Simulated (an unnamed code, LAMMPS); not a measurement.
**Localised basis functions on 47In2O3-53ZnO (mol %) with crystalline order left by the classical run (65 atoms)**

Wanted: errors and times of a linear-scaling basis for 47In2O3-53ZnO (mol %) with crystalline order left by the classical run (65 atoms). A setting counts as converged where the r.m.s. difference of forces stays under 1 % of the r.m.s. force.

Method: Kohn-Sham DFT, PBE, PAW (set soft_2), plane waves, in the unnamed code.

### 1. The structure

The cell holds 65 atoms: 18 In, 10 Zn and 37 O. Cell: a = 9.494 Å, b = 9.494 Å, c = 9.494 Å, α = 90.0°, β = 90.0°, γ = 90.0°. 65 atoms (18 Sc, 10 Zn, 37 O) placed at random at 4.13 g/cm³, melted at 5000 K for 10 ps at fixed volume with the Morse and Coulomb pair potential with partial charges (Pedone, Malavasi, Menziani, Cormack and Segre, J. Phys. Chem. B 110, 11780 (2006)). Quenched from 5000 K to 300 K at 10 K/ps and fixed volume, held 10 ps at zero pressure, then minimised at fixed cell. Then Sc was replaced by In and the cell scaled by 1.027 (the potential has no terms for the new elements, so the cell is a start for a DFT relaxation).

Before any run, some limits are plain. The quench rate of 10 K/ps is many orders above laboratory rates, so the cell is likely richer in defects and strain than a real sample. The network of bonds at the start is that of the classical potential that made the cell, and needn't be the one that DFT or experiment would give.

### 2. Making the structure

A classical potential makes the cell.

This step: classical MD, Morse and Coulomb pair potential with partial charges (Pedone, Malavasi, Menziani, Cormack and Segre, J. Phys. Chem. B 110, 11780 (2006)) (LAMMPS 22 Jul 2025 - Update 4).

in.lmp reads:

```
# melt-quench of Sc18Zn10O37
units metal
atom_style charge
boundary p p p
region box block 0 9.3798 0 9.3798 0 9.3798
create_box 3 box
mass 1 44.9559   # Sc
mass 2 65.3800   # Zn
mass 3 15.9990   # O
create_atoms 1 random 18 57950 NULL overlap 1.5 maxtry 2000
create_atoms 2 random 10 57957 NULL overlap 1.5 maxtry 2000
create_atoms 3 random 37 57964 NULL overlap 1.5 maxtry 2000
pair_style hybrid/overlay pedone 5.5 coul/long 8.0
pair_coeff * * coul/long
pair_coeff 1 3 pedone 0.000333 3.144445 3.200000 2.6   # Sc-O
pair_coeff 2 3 pedone 0.001221 3.150679 2.851850 1   # Zn-O
pair_coeff 3 3 pedone 0.042395 1.379316 3.618701 22   # O-O
set type 1 charge 1.8
set type 2 charge 1.2
set type 3 charge -1.2
kspace_style pppm 1.0e-4
neigh_modify delay 0 every 1 check yes
thermo_style custom step time temp pe press density
thermo_modify norm yes
timestep 0.002
thermo 100
min_style cg
minimize 1e-4 1e-4 200 2000
reset_timestep 0
velocity all create 5000 57951 mom yes dist gaussian
fix lim all nve/limit 0.05
fix lan all langevin 5000 5000 0.2 57952 zero yes
thermo 500
run 1000 post no
# [... 10 lines left out ...]
thermo 1666
fix md all npt temp 300 300 0.2 iso 0 0 2
run 5000 post no
unfix md
thermo 100
min_style cg
minimize 0 1e-3 2000 20000
write_dump all custom glass.dump id type xs ys zs modify sort id
```

On the command line:

```
lmp -in in.lmp -log none -nocite
```

Numbers of over 12 decimals in the logs are rounded to 6 here.

Output:

```text
LAMMPS (22 Jul 2025 - Update 4)
Created orthogonal box = (0 0 0) to (9.3798 9.3798 9.3798)
Created 18 atoms
Created 10 atoms
Created 37 atoms
PPPM initialization ...
  G vector (1/distance) = 0.37947438
  grid = 10 10 10
  estimated relative force accuracy = 5.4087089e-05
   Step          Time           Temp          PotEng         Press         Density
         0   0              0             -0.044496654    1081305.7      4.1349822
        77   0.154          0             -10.212038      7750.7412      4.1349822
Minimization stats:
  Stopping criterion = energy tolerance
  Energy initial, next-to-last, final =
    -0.0444966536044065  -10.2112724798163  -10.2120380724442
  Force two-norm initial, final = 210.27689 1.708546
  Iterations, force evaluations = 77 102
   Step          Time           Temp          PotEng         Press         Density
         0   0              5000          -10.212038      61287.612      4.1349822
       500   1              2246.3092     -9.9011601      85771.505      4.1349822
      1000   2              2467.3629     -9.9380161      80612.404      4.1349822
   Step          Time           Temp          PotEng         Press         Density
[... 2 lines left out ...]
      2499   4.998          4095.002      -9.4571389      158763.05      4.1349822
      3332   6.664          5050.976      -9.5016941      178147.95      4.1349822
      4165   8.33           5425.7735     -9.4956402      187052.49      4.1349822
      4998   9.996          4400.5998     -9.5351226      134016.81      4.1349822
      5831   11.662         5790.7487     -9.5085812      176434.18      4.1349822
[... 1 line left out ...]
   Step          Time           Temp          PotEng         Press         Density
[... 12 lines left out ...]
   Step          Time           Temp          PotEng         Press         Density
[... 3 lines left out ...]
    244902   489.804        354.05432     -10.333214     -13820.154      4.2803308
    246000   492            332.78324     -10.339254      4460.857       4.3192851
   Step          Time           Temp          PotEng         Press         Density
    246000   492            332.78324     -10.33924       4473.0563      4.3192851
    246010   492.02         332.78324     -10.372574     -10678.094      4.3192851
Minimization stats:
  Stopping criterion = linesearch alpha is zero
  Energy initial, next-to-last, final =
      -10.339240117712   -10.372574389268   -10.372574389268
  Force two-norm initial, final = 8.9879521 0.37792345
  Iterations, force evaluations = 10 53
```

### 3. Plane-wave single point

The first run uses the default basis; a harder plane-wave run follows as the reference for the support functions.

input.yaml reads:

```yaml
crystal:
  lattice:
    - [9.49404, 0.0, 0.0]
    - [0.0, 9.49404, 0.0]
    - [0.0, 0.0, 9.49404]
  atoms:
    - { symbol: In, position: [0.99815, 0.62864, 0.59188] }
    - { symbol: In, position: [0.70782, 0.14989, 0.40559] }
    - { symbol: In, position: [0.3083, 0.63876, 0.4192] }
    - { symbol: In, position: [0.19772, 0.1694, 0.08839] }
    - { symbol: In, position: [0.48591, 0.3256, 0.91898] }
    - { symbol: In, position: [0.44848, 0.99336, 0.94525] }
    - { symbol: In, position: [0.56726, 0.66486, 0.76771] }
    - { symbol: In, position: [0.44573, 0.31772, 0.25372] }
    - { symbol: In, position: [0.71667, 0.48843, 0.09625] }
    - { symbol: In, position: [0.95039, 0.97576, 0.58734] }
    - { symbol: In, position: [0.67737, 0.81216, 0.41898] }
    - { symbol: In, position: [0.71204, 0.84342, 0.07698] }
    - { symbol: In, position: [0.31112, 0.98754, 0.40707] }
    - { symbol: In, position: [0.43625, 0.31524, 0.59139] }
    - { symbol: In, position: [0.18057, 0.15529, 0.75345] }
    - { symbol: In, position: [0.06917, 0.32929, 0.42352] }
    - { symbol: In, position: [0.00069, 0.67352, 0.25186] }
    - { symbol: In, position: [0.68627, 0.48361, 0.43979] }
    - { symbol: Zn, position: [0.16252, 0.84909, 0.06706] }
    - { symbol: Zn, position: [0.83845, 0.34597, 0.70388] }
    - { symbol: Zn, position: [0.93856, 0.67986, 0.90956] }
    - { symbol: Zn, position: [0.22245, 0.51665, 0.79014] }
    - { symbol: Zn, position: [0.0142, 0.3809, 0.97103] }
    - { symbol: Zn, position: [0.82692, 0.14773, 0.9235] }
    - { symbol: Zn, position: [0.36814, 0.65363, 0.0792] }
    - { symbol: Zn, position: [0.22865, 0.82754, 0.7533] }
    - { symbol: Zn, position: [0.59105, 0.01541, 0.71353] }
    - { symbol: Zn, position: [0.9513, 0.02701, 0.22807] }
    - { symbol: O, position: [0.9521, 0.15712, 0.74513] }
    - { symbol: O, position: [0.88974, 0.43948, 0.51724] }
    - { symbol: O, position: [0.94039, 0.14176, 0.41513] }
    - { symbol: O, position: [0.98892, 0.49872, 0.78971] }
    - { symbol: O, position: [0.44039, 0.16294, 0.7677] }
    - { symbol: O, position: [0.2231, 0.30122, 0.26234] }
    - { symbol: O, position: [0.48397, 0.47387, 0.08728] }
    - { symbol: O, position: [0.94381, 0.8289, 0.09155] }
    - { symbol: O, position: [0.17378, 0.00193, 0.23304] }
    - { symbol: O, position: [0.22504, 0.7117, 0.22177] }
    - { symbol: O, position: [0.65882, 0.29729, 0.58156] }
    - { symbol: O, position: [0.93836, 0.52324, 0.09984] }
    - { symbol: O, position: [0.10361, 0.5462, 0.40042] }
    - { symbol: O, position: [0.67516, 0.00391, 0.91675] }
    - { symbol: O, position: [0.46075, 0.15409, 0.41668] }
    - { symbol: O, position: [0.94048, 0.79575, 0.43517] }
    - { symbol: O, position: [0.22004, 0.68749, 0.92679] }
    - { symbol: O, position: [0.18495, 0.99211, 0.59421] }
    - { symbol: O, position: [0.21197, 0.31844, 0.91487] }
    - { symbol: O, position: [0.48973, 0.82504, 0.07803] }
    - { symbol: O, position: [0.71973, 0.64218, 0.27192] }
    - { symbol: O, position: [0.22436, 0.65875, 0.62503] }
    - { symbol: O, position: [0.44813, 0.47693, 0.76199] }
    - { symbol: O, position: [0.45706, 0.85457, 0.76712] }
    - { symbol: O, position: [0.97509, 0.18362, 0.06839] }
    - { symbol: O, position: [0.45587, 0.46979, 0.42373] }
    - { symbol: O, position: [0.73019, 0.97416, 0.25952] }
    - { symbol: O, position: [0.71422, 0.33488, 0.91962] }
    - { symbol: O, position: [0.974, 0.80541, 0.7366] }
    - { symbol: O, position: [0.43, 0.17439, 0.07707] }
    - { symbol: O, position: [0.71383, 0.66317, 0.93673] }
    - { symbol: O, position: [0.67895, 0.65453, 0.58154] }
    - { symbol: O, position: [0.44877, 0.81598, 0.42321] }
    - { symbol: O, position: [0.22205, 0.00648, 0.92373] }
    - { symbol: O, position: [0.21475, 0.30524, 0.59408] }
    - { symbol: O, position: [0.6782, 0.33157, 0.27011] }
    - { symbol: O, position: [0.72273, 0.98293, 0.55984] }
kpoints:
  mp_grid: { grid: [2, 2, 2] }
hamiltonian:
  xc: pbe
scf:
  occupations: { method: gaussian, width: 0.025 }
output:
  forces: true
  stress: true
  populations: intrinsic
  dos:
    method: { smearing: { sigma: 0.08 } }
    de: 0.1
    projected: { site_lists: { In: [In], O: [O], Zn: [Zn] } }
  eigenvalues: true
  write_density: true
  write_potential: true
  volumetric_format: npy
  elf: true
```

On the command line:

```
dft run input.yaml --threads 4 --pin off --max-ram 8192MiB --backend cpu --events-out ev --progress --plain --runs-dir out
```

Output:

```text
Engine: dft, aarch64-unknown-linux-gnu
Pseudopotentials: kind: paw
Pseudopotential: In, paw, valence charge 13, recommended cutoff 420 eV (normal), In.paw
Pseudopotential: Zn, paw, valence charge 12, recommended cutoff 420 eV (normal), Zn.paw
Pseudopotential: O, paw, valence charge 6, recommended cutoff 420 eV (normal), O.paw
[... 5 lines on functional and potentials left out ...]
Crystal: 65 atoms, lattice volume = 855.762 Å³
Basis set: ecut = 420 eV, 16831 PW (Γ), exchange–correlation on 128×128×128 points (8 copies of the dense FFT grid, shifted against one another)
Bands: 353, of which v1, the nominal top of the filled ones, is band 288 counted from 1 (287 counted from 0)
Symmetry: 1 space group operations
Space group: P1 (ITA 1), of the structure as read, at distance tolerance 9.5e-5 Å
k-points: 8
[... 7 lines on functional and potentials left out ...]
Initial density: superposition of atomic densities (neutral atoms: chi_scale 0, normalization atom), corrected by the library's trained network
Initial wavefunctions: pseudopotential atomic-orbital guess
Functional: x = pbe(κ = 0.804, μ = 0.219515), c = pbe(β = 0.066725)
SCF iter   1: F=—  HF=-154944.408592 eV  |F-HF|=—  |Δ(HF+E_count)|=         —  Δρ=2.14e-3  dr2=5.00e-2  ethr=1.77e-3  ⟨swp⟩=6.0  Hψ=11383  notcnv=0  defer=67
preconditioner: auto → Resta (q_TF=auto, 2.554 Å⁻¹)  ε∞=5.3  [insulator: Δε(μ)=0.476 eV  Ē_g=14.768 eV  σ=0.025 eV  W_gap=1.00  n_scr=250 (ndim 8)  ℏωp=30.5 eV  f_vac=0.055  D(μ)=0.00/eV (n_scr^D=0)  ε∞_Penn≈5.3]
SCF iter   2: F=—  HF=-154944.411086 eV  |F-HF|=—  |Δ(HF+E_count)|=   2.49e-3  Δρ=1.13e-3  dr2=9.34e-3  ethr=8.67e-6  ⟨swp⟩=2.0  Hψ=5592  notcnv=0  defer=478
SCF iter   3: F=—  HF=-154944.411352 eV  |F-HF|=—  |Δ(HF+E_count)|=   2.66e-4  Δρ=5.03e-4  dr2=3.67e-3  ethr=1.62e-6  ⟨swp⟩=2.0  Hψ=4569  notcnv=0  defer=478
SCF iter   4: F=—  HF=-154944.411385 eV  |F-HF|=—  |Δ(HF+E_count)|=   3.28e-5  Δρ=1.88e-4  dr2=3.30e-4  ethr=6.37e-7  ⟨swp⟩=2.0  Hψ=3624  notcnv=0  defer=478
SCF iter   5: F=—  HF=-154944.411380 eV  |F-HF|=—  |Δ(HF+E_count)|=   4.23e-6  Δρ=9.84e-5  dr2=8.25e-5  ethr=5.73e-8  ⟨swp⟩=2.0  Hψ=4465  notcnv=0  defer=478
SCF iter   6: F=—  HF=-154944.412409 eV  |F-HF|=—  |Δ(HF+E_count)|=   1.03e-3  Δρ=3.89e-5  dr2=1.39e-5  ethr=1.43e-8  ⟨swp⟩=2.1  Hψ=4636  notcnv=0  defer=478
SCF iter   7: F=—  HF=-154944.412412 eV  |F-HF|=—  |Δ(HF+E_count)|=   3.09e-6  Δρ=1.81e-5  dr2=2.87e-6  ethr=2.41e-9  ⟨swp⟩=2.0  Hψ=4644  notcnv=0  defer=478
SCF iter   8: F=—  HF=-154944.412413 eV  |F-HF|=—  |Δ(HF+E_count)|=   8.42e-7  Δρ=6.94e-6  dr2=5.02e-7  ethr=4.99e-10  ⟨swp⟩=2.0  Hψ=4642  notcnv=0  defer=478
SCF iter   9: F=—  HF=-154944.412413 eV  |F-HF|=—  |Δ(HF+E_count)|=   3.47e-7  Δρ=4.86e-6  dr2=1.94e-7  ethr=1.74e-11  ⟨swp⟩=15.0  Hψ=22729  notcnv=0
SCF iter  10: F=-154944.412413 eV  HF=-154944.412413 eV  |F-HF|=1.03e-8  |Δ(HF+E_count)|=   2.37e-8  Δρ=1.18e-6  dr2=1.46e-8  ethr=1.74e-11  ⟨swp⟩=7.1  Hψ=16493  notcnv=0
SCF 1 converged in 10 iterations: F = -154944.412413 eV  dr2 = 1.46e-8
  greatest PAW one-centre occupation: 0.992 electrons in one spin orbital (limit 2), on the Zn atom at site 27 (counted from 0), in its partial waves of l = 2
SCF converged after 10 iterations
Free energy (F): -154944.412413 eV
Harris-Foulkes:  -154944.412413 eV  (|F-HF|=1.03e-8)
Internal energy: -154944.412413 eV  (E = F + TS)
E sigma→0 (E₀):  -154944.412413 eV
Fermi energy:    8.239070 eV
--- Per-component energies (eV) ---
  E_band       = 33.568763
  E_kinetic    = 12179.389916
  E_local      = -49743.108150  (includes V_loc(G=0)·N_el)
  E_nonlocal   = 14662.174776
  E_hartree    = 19832.959456
  E_xc         = -7930.208817
  E_vxc        = -5737.549968  (∫ρ·V_xc dr)
  E_paw        = -99070.442597  (= ΣΔE_a)
  E_vpaw       = -10993.346720  (= ΣTr[D̂ρ^β])
  E_aug_tail   = 0.085805  (compensation charges beyond the density's cutoff)
  E_ewald      = -44875.262801
  E_smearing   = -0.000000  (= −TS)
  E_closure    = -0.000000  (closes the sum)
  Σ components = -154944.412413   (vs F -154944.412413, Δ=0.00e0)
--- Forces (eV/Å), atoms counted from 1 ---
  atom   1  In    -0.48975787     0.54094891    -0.05418905
  atom   2  In    -0.31208450     0.41482741    -0.06486569
  atom   3  In     0.47367309     0.03348175     0.14659547
  atom   4  In     0.08264465     0.42950144     0.45774098
  atom   5  In     0.21364323    -0.04383963     0.01122478
  atom   6  In    -0.35251030    -0.54151921     1.30728021
  atom   7  In     0.12112363     0.12001265     0.06993631
  atom   8  In    -0.34830748    -0.03376774     0.07417833
  atom   9  In     0.13231448    -0.09050990    -0.19061358
  atom  10  In     0.23828271    -0.20969361     0.15406899
  atom  11  In     0.05071687    -0.22297539    -0.09886548
  atom  12  In    -0.49914203    -0.11519319    -0.05094624
  atom  13  In     0.24979038     0.15821580    -0.18220829
  atom  14  In    -0.13227136    -0.19897882    -0.27638278
[...]
atom  64  O      0.05746261    -0.19927866    -0.21120781
  atom  65  O     -0.55423689     0.22660763     0.64564417
  max |Σ_I F_I| component: 3.29e-5 eV/Å
--- Stress (GPa, compression-positive) ---
       -0.101987       0.508072      -0.131575
        0.508072       2.645915      -0.164733
       -0.131575      -0.164733       3.034625
  P = ⅓ Tr σ = 1.8595 GPa (18.595 kbar)
--- Band table (eV; the first three rows and the last of 8) ---
  k-point 0: bands = ["-10.2109", "-9.9929", "-9.8843", "-9.8241", [... 337 levels ...], "16.8574", "16.9099", "16.9870", "17.0860", "17.1752", "17.2400", "17.3142", "17.4203", "17.4832", "17.5762", "17.6651", "17.7182"]
[...]
--- intrinsic populations: 65 sites ---
  site symbol       q [e]
     0     In     11.9611
     1     In     11.9059
     2     In     11.8678
[...]
64      O      6.8935
  spilling = 0.000000 (of n_electrons = 576.000000)
```

Wall time 2.1 min (4 threads of Arm Neoverse V2, shared host); peak memory 6.1 GiB.

Read from the output:

```yaml
free_energy: -154944.4124 eV
free_energy_per_atom: -2383.7602 eV/atom
scf_cycles: 10
pressure: 1.86 GPa
r_m_s_force_component: 0.313 eV/Å
longest_force: 1.458 eV/Å
fermi_energy: 8.239 eV
spacing_of_highest_filled_and_lowest_empty_level: 0.4255 eV
```

The r.m.s. force component of 0.31 eV/Å sets the scale for the differences below.

### 4. Plane waves at 750 eV (750 eV)

A harder cutoff gives the support functions a reference with less basis error.

input.yaml, the sections that differ from step 3:

```yaml
output:
  forces: true
  eigenvalues: true
basis:
  ecutwfc: "750 eV"
# crystal, kpoints, hamiltonian, scf: as in step 3
```

Output:

```text
[...]
Crystal: 65 atoms, lattice volume = 855.762 Å³
Basis set: ecut = 750 eV, 39847 PW (Γ), exchange–correlation on 180×180×180 points (8 copies of the dense FFT grid, shifted against one another)
Bands: 353, of which v1, the nominal top of the filled ones, is band 288 counted from 1 (287 counted from 0)
Symmetry: 1 space group operations
[...]
k-points: 8
[...]
SCF iter   1: F=—  HF=-154944.768212 eV  |F-HF|=—  |Δ(HF+E_count)|=         —  Δρ=2.21e-3  dr2=5.02e-2  ethr=1.77e-3  ⟨swp⟩=6.0  Hψ=12360  notcnv=0  defer=273
[...]
SCF iter   3: F=—  HF=-154944.760236 eV  |F-HF|=—  |Δ(HF+E_count)|=   3.62e-4  Δρ=5.18e-4  dr2=3.56e-3  ethr=1.79e-6  ⟨swp⟩=2.0  Hψ=4215  notcnv=0  defer=320
automatic band count: iteration 3 solves 333 bands in place of 353: the levels show a gap, and the empty bands left out lie too high to hold charge; the band table lists the bands solved (type scf.n_extra_bands for more)
SCF iter   4: F=—  HF=-154944.760001 eV  |F-HF|=—  |Δ(HF+E_count)|=   2.35e-4  Δρ=1.74e-4  dr2=3.41e-4  ethr=6.19e-7  ⟨swp⟩=2.0  Hψ=3627  notcnv=0  defer=320
SCF iter   5: F=—  HF=-154944.760007 eV  |F-HF|=—  |Δ(HF+E_count)|=   5.77e-6  Δρ=1.15e-4  dr2=1.08e-4  ethr=5.93e-8  ⟨swp⟩=2.0  Hψ=4520  notcnv=0  defer=320
[...]
SCF iter   9: F=—  HF=-154944.759868 eV  |F-HF|=—  |Δ(HF+E_count)|=   4.09e-7  Δρ=4.52e-6  dr2=1.61e-7  ethr=1.74e-11  ⟨swp⟩=12.1  Hψ=14963  notcnv=0
SCF iter  10: F=-154944.759868 eV  HF=-154944.759868 eV  |F-HF|=1.16e-9  |Δ(HF+E_count)|=   2.04e-8  Δρ=1.58e-6  dr2=2.21e-8  ethr=1.74e-11  ⟨swp⟩=5.0  Hψ=10748  notcnv=0
SCF 1 converged in 10 iterations: F = -154944.759868 eV  dr2 = 2.21e-8
[...]
SCF converged after 10 iterations
Free energy (F): -154944.759868 eV
[...]
Internal energy: -154944.759868 eV  (E = F + TS)
E sigma→0 (E₀):  -154944.759868 eV
Fermi energy:    8.238581 eV
[...]
Σ components = -154944.759868   (vs F -154944.759868, Δ=0.00e0)
--- Forces (eV/Å), atoms counted from 1 ---
  atom   1  In    -0.48815023     0.54057181    -0.05492666
  atom   2  In    -0.31230639     0.41495380    -0.06380050
  atom   3  In     0.47252602     0.03444735     0.14566952
  atom   4  In     0.08459540     0.42830440     0.45490873
[...]
atom  65  O     -0.55330372     0.22668254     0.64358707
  max |Σ_I F_I| component: 4.01e-5 eV/Å
--- Band table (eV; the first three rows and the last of 8) ---
[...]
```

Wall time 3 min (4 threads); peak memory 5.7 GiB.

The program notes that it cut back its work space to fit the memory limit.

Forces differ from the reference by 1.3 meV/Å r.m.s., 0.43 % of their size, within a tolerance of 1 %; the energy by -5.3 meV/atom. It took 3 min and 10 cycles; the reference's time can't be set against it, since the two runs asked for unlike analyses.

(Part 1 of 3 ends here.)

[Logs are printed without paths, hosts, clocks, repeated set-up lines and the standing remarks that a program may print on its own settings, such as how far it seeks lower states.]

[Hosts, paths, dates, database ids (printed as entryN), source tags and the programs' standing remarks are cut or masked in the printed files.]
